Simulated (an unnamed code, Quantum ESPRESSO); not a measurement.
## CaS (Oldhamite): third-order response

Wanted: vibrational spectra of CaS (Oldhamite) from linear and non-linear response.

Method: DFT LDA, scalar-relativistic, plane waves, PseudoDojo norm-conserving pseudopotentials, in Quantum ESPRESSO 8.0 development, patched.

The database entry behind the starting cell differs from later determinations by our own check (0.1 to 0.3 % short, probably kX units), so it need not match the best structure at ambient conditions.

### 1. The structure

It takes space group Fm-3m (No. 225, cubic). The conventional cell has a = 5.686 Å, b = 5.686 Å, c = 5.686 Å, α = 90.00°, β = 90.00°, γ = 90.00°. Ca has 6 S at 2.84 Å nearest. Nearest to S lie 6 Ca at 2.84 Å. Farther neighbours and most contacts between anions are not listed.

As a file:

```
Ca S
1.0
    -2.84300    0.00000    2.84300
     0.00000    2.84300    2.84300
    -2.84300    2.84300    0.00000
Ca S
1 1
Direct
  0.00000 0.00000 0.00000
  0.50000 0.50000 0.50000
```

### 2. A probe with smearing

Before anything dear is run, a loose run with smearing shows whether this is a metal and how far the cell is from rest.

Input file probe.in:

```
&CONTROL
  calculation = 'scf'
  prefix      = 'x'
  outdir      = './tmp'
  pseudo_dir  = './pseudo'
  tprnfor     = .true.
  tstress     = .true.
  verbosity   = 'high'
/
&SYSTEM
  ibrav       = 2
  celldm(1)   = 10.74498274
  nat         = 2
  ntyp        = 2
  ecutwfc     = 72.0
  occupations = 'smearing'
  smearing    = 'gaussian'
  degauss     = 0.01
/
&ELECTRONS
  conv_thr         = 1.0d-07
  mixing_beta      = 0.7
  electron_maxstep = 100
/
ATOMIC_SPECIES
 Ca     40.0780  Ca.upf
 S      32.0600  S.upf
ATOMIC_POSITIONS crystal
 Ca     0.000000000   0.000000000   0.000000000
 S      0.500000000   0.500000000   0.500000000
K_POINTS automatic
 6 6 6 0 0 0
```

The run is started by

```
> OMP_NUM_THREADS=1 mpirun -n 2 pw.x -nk 2 -in probe.in > probe.out
```

The log of the run:

```text
[banners, grids, parts of the stress and lines that vanish by symmetry left out]
Program PWSCF v.8.0dev
     bravais-lattice index     =            2
     lattice parameter (alat)  =      10.7450  a.u.
[...]
kinetic-energy cutoff     =      72.0000  Ry
     charge density cutoff     =     288.0000  Ry
     scf convergence threshold =      1.0E-07
[...]
Exchange-correlation= SLA-PW-NOGX-NOGC
                           (   1   4   0   0   0   0   0)
[...]
48 Sym. Ops., with inversion, found
[...]
(     0          1          0      )
                  (     0          0          1      )
[...]
(  0.0000000  1.0000000  0.0000000 )
                  (  0.0000000  0.0000000  1.0000000 )
[...]
(     1          0         -1      )
                  (     0          0         -1      )
[...]
(     0          1          0      )
[...]
( -1.0000000  0.0000000  0.0000000 )
                  (  0.0000000  1.0000000  0.0000000 )
[...]
number of k points=    16  Gaussian smearing, width (Ry)=  0.0100
[...]
c_bands:  1 eigenvalues not converged
     c_bands: 5 eigenvalues not converged on the other pools
[...]
End of self-consistent calculation
[...]
the Fermi energy is     7.0863 ev
!    total energy              =     -99.79719365 Ry
[...]
convergence has been achieved in   5 iterations
[...]
atom    1 type  1   force =     0.00000000   -0.00000000    0.00000000
     atom    2 type  2   force =     0.00000000    0.00000000    0.00000000
[...]
Total force =     0.000000     Total SCF correction =     0.000000
[...]
total   stress  (Ry/bohr**3)                   (kbar)     P=      -38.80
[...]
XML data file, charge density, pseudopotentials, collected wavefunctions

   JOB DONE.
```

Run time: 4.8 s. Hardware: 2 MPI ranks of Intel Xeon Platinum 8488C (Sapphire Rapids), shared host.

Read from the output:

```
volume per atom   : 22.98 Å³
pressure          : -3.880 GPa
gap on the k-mesh : 2.139 eV
```

A gap of 2.1 eV opens on this mesh, so the crystal is taken as an insulator; the start stands at -3.9 GPa.

### 3. Relaxation

The relaxation runs at a cutoff a fifth above that of the response, since stress converges more slowly with the basis than frequencies do. Forces and stress are brought to rest with tight thresholds.

Input file relax.in:

```
&CONTROL
  calculation   = 'vc-relax'
  prefix        = 'x'
  outdir        = './tmp'
  pseudo_dir    = './pseudo'
  tprnfor       = .true.
  tstress       = .true.
  forc_conv_thr = 2.0d-05
  etot_conv_thr = 1.0d-07
  nstep         = 40
/
&SYSTEM
  ibrav       = 2
  celldm(1)   = 10.74498274
  nat         = 2
  ntyp        = 2
  ecutwfc     = 86
  occupations = 'fixed'
  nbnd        = 10
/
&ELECTRONS
  conv_thr         = 1.0d-11
  mixing_beta      = 0.7
  electron_maxstep = 100
/
&IONS
/
&CELL
  press_conv_thr = 0.2
/
ATOMIC_SPECIES
 Ca     40.0780  Ca.upf
 S      32.0600  S.upf
ATOMIC_POSITIONS crystal
 Ca     0.000000000   0.000000000   0.000000000
 S      0.500000000   0.500000000   0.500000000
K_POINTS automatic
 8 8 8 0 0 0
```

The run is started by

```
> OMP_NUM_THREADS=1 mpirun -n 2 pw.x -nk 2 -in relax.in > relax.out
```

The log of the run:

```text
[banners, grids, parts of the stress and lines that vanish by symmetry left out]
[banner, memory and clock lines left out]
Program PWSCF v.8.0dev

[...]
kinetic-energy cutoff     =      86.0000  Ry
     charge density cutoff     =     344.0000  Ry
     scf convergence threshold =      1.0E-11
[...]
energy convergence thresh.=      1.0E-07
     force convergence thresh. =      2.0E-05
     press convergence thresh. =      2.0E-01
     Exchange-correlation= SLA-PW-NOGX-NOGC
                           (   1   4   0   0   0   0   0)
[...]
48 Sym. Ops., with inversion, found
[...]
number of k points=    29
[...]
c_bands:  1 eigenvalues not converged
     c_bands:  1 eigenvalues not converged
     c_bands:  1 eigenvalues not converged
     c_bands:  1 eigenvalues not converged
     c_bands: 2 eigenvalues not converged on the other pools
[...]
c_bands:  1 eigenvalues not converged
[...]
End of self-consistent calculation
[...]
highest occupied, lowest unoccupied level (ev):     5.8594    8.0013
!    total energy              =     -99.79724928 Ry
[...]
convergence has been achieved in  11 iterations
[...]
atom    1 type  1   force =     0.00000000    0.00000000    0.00000000
     atom    2 type  2   force =     0.00000000    0.00000000   -0.00000000
     Total force =     0.000000     Total SCF correction =     0.000000
[...]
total   stress  (Ry/bohr**3)                   (kbar)     P=      -38.93
[...]
number of bfgs steps    =   0
[...]
CELL_PARAMETERS (alat= 10.74498274)
[...]
ATOMIC_POSITIONS (crystal)
Ca               0.0000000000        0.0000000000        0.0000000000
S                0.5000000000        0.5000000000        0.5000000000
[...]
New effective cutoffs (rho, wfc):  347.89   87.15
[...]
End of self-consistent calculation
[...]
highest occupied, lowest unoccupied level (ev):     6.0705    8.1648
!    total energy              =     -99.79865165 Ry
[...]
convergence has been achieved in   7 iterations
[...]
atom    1 type  1   force =     0.00000000    0.00000000    0.00000000
     atom    2 type  2   force =     0.00000000    0.00000000   -0.00000000
     Total force =     0.000000     Total SCF correction =     0.000000
[...]
total   stress  (Ry/bohr**3)                   (kbar)     P=      -28.35
[...]
number of bfgs steps    =   1
[...]
CELL_PARAMETERS (alat= 10.74498274)
[...]
ATOMIC_POSITIONS (crystal)
Ca               0.0000000000        0.0000000000        0.0000000000
S                0.5000000000        0.5000000000        0.5000000000
[...]
New effective cutoffs (rho, wfc):  354.95   88.91
[...]
End of self-consistent calculation
[...]
highest occupied, lowest unoccupied level (ev):     6.3990    8.4159
!    total energy              =     -99.79985679 Ry
[...]
convergence has been achieved in  10 iterations
[...]
atom    1 type  1   force =    -0.00000000   -0.00000000    0.00000000
     atom    2 type  2   force =     0.00000000    0.00000000   -0.00000000
     Total force =     0.000000     Total SCF correction =     0.000000
[...]
total   stress  (Ry/bohr**3)                   (kbar)     P=      -10.48
[...]
number of bfgs steps    =   2
[...]
CELL_PARAMETERS (alat= 10.74498274)
[...]
ATOMIC_POSITIONS (crystal)
[...]
New effective cutoffs (rho, wfc):  359.06   89.94
[...]
c_bands:  1 eigenvalues not converged
[...]
End of self-consistent calculation
[...]
highest occupied, lowest unoccupied level (ev):     6.5921    8.5618
!    total energy              =     -99.80002514 Ry
[...]
convergence has been achieved in   8 iterations
[...]
atom    1 type  1   force =     0.00000000    0.00000000   -0.00000000
     atom    2 type  2   force =    -0.00000000   -0.00000000   -0.00000000
     Total force =     0.000000     Total SCF correction =     0.000000
[...]
total   stress  (Ry/bohr**3)                   (kbar)     P=        0.83
[...]
number of bfgs steps    =   3
[...]
CELL_PARAMETERS (alat= 10.74498274)
[...]
ATOMIC_POSITIONS (crystal)
[...]
New effective cutoffs (rho, wfc):  358.76   89.87
[...]
End of self-consistent calculation
[...]
highest occupied, lowest unoccupied level (ev):     6.5779    8.5511
!    total energy              =     -99.80002615 Ry
[...]
convergence has been achieved in   8 iterations
[...]
atom    1 type  1   force =     0.00000000    0.00000000    0.00000000
     atom    2 type  2   force =    -0.00000000    0.00000000   -0.00000000
     Total force =     0.000000     Total SCF correction =     0.000000
[...]
total   stress  (Ry/bohr**3)                   (kbar)     P=       -0.02
[...]
number of bfgs steps    =   4
[...]
small trust_radius: resetting bfgs history
[...]
CELL_PARAMETERS (alat= 10.74498274)
[...]
ATOMIC_POSITIONS (crystal)
[...]
New effective cutoffs (rho, wfc):  358.76   89.87
[...]
End of self-consistent calculation
[...]
highest occupied, lowest unoccupied level (ev):     6.5780    8.5512
!    total energy              =     -99.80002615 Ry
[...]
convergence has been achieved in   3 iterations
[...]
atom    1 type  1   force =     0.00000000    0.00000000   -0.00000000
     atom    2 type  2   force =     0.00000000    0.00000000   -0.00000000
     Total force =     0.000000     Total SCF correction =     0.000000
[...]
total   stress  (Ry/bohr**3)                   (kbar)     P=       -0.01
[...]
bfgs converged in   6 scf cycles and   5 bfgs steps
[...]
End of BFGS Geometry Optimization
     Final enthalpy           =     -99.8000261489 Ry
     File ./tmp/x.bfgs deleted, as requested
[...]
CELL_PARAMETERS (alat= 10.74498274)
[...]
ATOMIC_POSITIONS (crystal)
Ca              -0.0000000000        0.0000000000       -0.0000000000
S                0.5000000000        0.5000000000        0.5000000000
[...]
Final scf calculation at the relaxed structure.
[...]
kinetic-energy cutoff     =      86.0000  Ry
     charge density cutoff     =     344.0000  Ry
     scf convergence threshold =      1.0E-13
[...]
press convergence thresh. =      2.0E-01
     Exchange-correlation= SLA-PW-NOGX-NOGC
                           (   1   4   0   0   0   0   0)
[...]
48 Sym. Ops., with inversion, found
[...]
number of k points=    29
[...]
c_bands:  1 eigenvalues not converged
     c_bands: 4 eigenvalues not converged on the other pools
[...]
c_bands: 1 eigenvalues not converged on the other pools
[...]
End of self-consistent calculation
[...]
highest occupied, lowest unoccupied level (ev):     6.5780    8.5512
!    total energy              =     -99.80002373 Ry
[...]
convergence has been achieved in  14 iterations
[...]
atom    1 type  1   force =     0.00000000    0.00000000    0.00000000
     atom    2 type  2   force =    -0.00000000   -0.00000000   -0.00000000
     Total force =     0.000000     Total SCF correction =     0.000000
[...]
total   stress  (Ry/bohr**3)                   (kbar)     P=       -0.02
[...]
XML data file, charge density, pseudopotentials, collected wavefunctions
```

Elapsed: 57 s, on 2 MPI ranks.

Step by step:

| step | energy less that of the first step (eV) | largest force (eV/Å) | pressure (GPa) | volume (Å³) |
| --- | --- | --- | --- | --- |
| 1 | 0.0000 | 0.0000 | -3.89 | 45.96 |
| 2 | -0.0191 | 0.0000 | -2.83 | 45.05 |
| 3 | -0.0355 | 0.0000 | -1.05 | 43.71 |
| 4 | -0.0378 | 0.0000 | 0.08 | 42.97 |
| 5 | -0.0378 | 0.0000 | 0.00 | 43.02 |
| 6 | -0.0378 | 0.0000 | 0.00 | 43.02 |
| 7 | -0.0377 | 0.0000 | 0.00 | 43.02 |

| conventional cell, symmetrised | before | after | change |
| --- | --- | --- | --- |
| a (Å) | 5.686 | 5.562 | -2.2 % |
| b (Å) | 5.686 | 5.562 | -2.2 % |
| c (Å) | 5.686 | 5.562 | -2.2 % |
| volume (Å³/atom) | 22.98 | 21.51 | -6.4 % |

Final coordinates:

```cif
data_structure
_symmetry_space_group_name_H-M 'P 1'
_symmetry_Int_Tables_number 1
_cell_length_a 3.9331
_cell_length_b 3.9331
_cell_length_c 3.9331
_cell_angle_alpha 60.000
_cell_angle_beta 60.000
_cell_angle_gamma 60.000
_cell_volume 43.02
loop_
_atom_site_label
_atom_site_type_symbol
_atom_site_fract_x
_atom_site_fract_y
_atom_site_fract_z
_atom_site_occupancy
Ca1 Ca 0.00000 0.00000 0.00000 1
S2 S 0.50000 0.50000 0.50000 1
```

The last row of the table of steps is pw.x's closing run on a basis chosen anew for the final cell, so its energy can jump.

This step gave:

```yaml
volume_per_atom: 21.51 Å³
pressure: -0.002 GPa
gap_on_the_k_mesh: 1.973 eV
```

The volume changes by -6.4 % from the cell with which this run began.

### 4. Self-consistent run for the response

Perturbation theory inherits every error of the wavefunctions, so the threshold is set near the limit of the arithmetic. With a gap, occupations are fixed, which also allows the response to an electric field.

Input file scf.in:

```
&CONTROL
  calculation = 'scf'
  prefix      = 'x'
  outdir      = './tmp'
  pseudo_dir  = './pseudo'
  tprnfor     = .true.
  tstress     = .true.
/
&SYSTEM
  ibrav       = 2
  celldm(1)   = 10.51103614
  nat         = 2
  ntyp        = 2
  ecutwfc     = 72.0
  occupations = 'fixed'
  nbnd        = 10
/
&ELECTRONS
  conv_thr         = 1.0d-12
  mixing_beta      = 0.7
  electron_maxstep = 100
/
ATOMIC_SPECIES
 Ca     40.0780  Ca.upf
 S      32.0600  S.upf
ATOMIC_POSITIONS crystal
 Ca     0.000000000   0.000000000   0.000000000
 S      0.500000000   0.500000000   0.500000000
K_POINTS automatic
 8 8 8 0 0 0
```

The run is started by

```
> OMP_NUM_THREADS=1 mpirun -n 2 pw.x -nk 2 -in scf.in > scf.out
```

The log of the run:

```text
[banners, grids, parts of the stress and lines that vanish by symmetry left out]
[banner, memory and clock lines left out]
Program PWSCF v.8.0dev

[...]
kinetic-energy cutoff     =      72.0000  Ry
     charge density cutoff     =     288.0000  Ry
     scf convergence threshold =      1.0E-12
[...]
Exchange-correlation= SLA-PW-NOGX-NOGC
                           (   1   4   0   0   0   0   0)
[...]
48 Sym. Ops., with inversion, found
[...]
number of k points=    29
[...]
c_bands:  1 eigenvalues not converged
     c_bands:  1 eigenvalues not converged
     c_bands:  1 eigenvalues not converged
     c_bands: 2 eigenvalues not converged on the other pools
[...]
c_bands:  1 eigenvalues not converged
[...]
End of self-consistent calculation
[...]
highest occupied, lowest unoccupied level (ev):     6.5780    8.5512
!    total energy              =     -99.80001574 Ry
[...]
convergence has been achieved in  14 iterations
[...]
atom    1 type  1   force =     0.00000000   -0.00000000    0.00000000
     atom    2 type  2   force =    -0.00000000    0.00000000   -0.00000000
     Total force =     0.000000     Total SCF correction =     0.000000
[...]
total   stress  (Ry/bohr**3)                   (kbar)     P=       -0.03
[...]
XML data file, charge density, pseudopotentials, collected wavefunctions
```

Elapsed: 12 s, on 2 MPI ranks; 24 s of CPU time.

This step gave:

```
pressure : -0.003000 GPa
```

The cell stands at -0.0030 GPa, close enough for phonons.

[end of part 1 of 3]

[Host names and launcher messages were left out of these logs when they were recorded.]

[Logs are printed without paths, hosts, clocks, repeated set-up lines and the standing remarks that a program may print on its own settings, such as how far it seeks lower states.]

[Hosts, paths, dates, database ids (printed as entryN), source tags and the programs' standing remarks are cut or masked in the printed files.]
